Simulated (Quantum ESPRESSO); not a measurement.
Records of electronic-structure calculations. Some values are withheld and marked by numbers in brackets.

```cif
data_cao
_symmetry_space_group_name_H-M 'Fm-3m'
_symmetry_Int_Tables_number 225
_cell_length_a 4.7041
_cell_length_b 4.7041
_cell_length_c 4.7041
_cell_angle_alpha 90.000
_cell_angle_beta 90.000
_cell_angle_gamma 90.000
_cell_volume 104.10
loop_
_atom_site_label
_atom_site_type_symbol
_atom_site_symmetry_multiplicity
_atom_site_Wyckoff_symbol
_atom_site_fract_x
_atom_site_fract_y
_atom_site_fract_z
_atom_site_occupancy
Ca1 Ca 4 a 0.00000 0.00000 0.00000 1
O1 O 4 b 0.00000 0.50000 0.00000 1
_calc_subject 'CaO (Lime): modes at Γ and the response to a field'
_calc_method 'DFT LDA, scalar-relativistic, plane waves, PseudoDojo norm-conserving pseudopotentials'
_calc_program 'Quantum ESPRESSO 7.5'
_calc_settings_of_one_run 'cutoff 92 Ry, 8×8×8 k-mesh, fixed occupations, response threshold 1.00e-18, field response on, q point (0, 0, 0)'
_calc_notes 'These are harmonic frequencies at zero temperature: anharmonic shifts and linewidths and thermal expansion are left out.'
_calc_space_group_after_relaxation 'Fm-3m'
_calc_volume_per_atom '13.0 Å³'
_calc_gap_on_the_k_mesh '3.45 eV'
_calc_highest_optical_zone_centre_mode_no_lo_to_term '290.9 cm⁻¹'
_calc_highest_mode_moved_by_the_lo_to_term '[1]'
_calc_mean_high_frequency_dielectric_constant '3.87'
_calc_largest_born_charge_in_size_third_of_the_trace '2.38 e'
_calc_mean_static_dielectric_constant '14.9'
_calc_imaginary_optical_modes_at_the_zone_centre_no_q_mesh_in_this_session 'none'
```

**Question.** What are the withheld values?

[1] highest mode moved by the LO-TO term (CaO (Lime)): 571.3 cm⁻¹. Along the directions run, the highest mode that the macroscopic field moves lies at 571 cm⁻¹.

Wall times in the study that this comes from, which may hold more runs than are used here (LDA, CaO, 2 atoms), on shared hosts:

| program | run | k-mesh | cutoff | hardware | runs | wall time |
| --- | --- | --- | --- | --- | --- | --- |
| Quantum ESPRESSO's pw.x | SCF | 6×6×6 | 92 Ry | 4 MPI ranks of Arm Neoverse V1 | 1 | 2.9 s |
| Quantum ESPRESSO's pw.x | cell relaxation | 8×8×8 | 110 Ry | 4 MPI ranks of Arm Neoverse V1 | 1 | 44 s |
| Quantum ESPRESSO's pw.x | SCF | 8×8×8 | 92 Ry | 4 MPI ranks of Arm Neoverse V1 | 5 | 6.1 to 7.1 s each |
| Quantum ESPRESSO's ph.x | phonons by linear response | 8×8×8 | 92 Ry | 4 MPI ranks of Arm Neoverse V1 | 5 | 80 to 83 s each |
| Quantum ESPRESSO's dynmat.x | zone-centre modes, IR and Raman | 8×8×8 | 92 Ry | 1 thread of Arm Neoverse V1 | 2 | 0.47 s each |

Each time is that of one step. Some steps read the files of earlier runs, which need not all be listed here.

[Host names and launcher messages were left out of these logs when they were recorded.]

[Logs are printed without paths, hosts, clocks, repeated set-up lines and the standing remarks that a program may print on its own settings, such as how far it seeks lower states.]

[Hosts, paths, dates, database ids (printed as entryN), source tags and the programs' standing remarks are cut or masked in the printed files.]
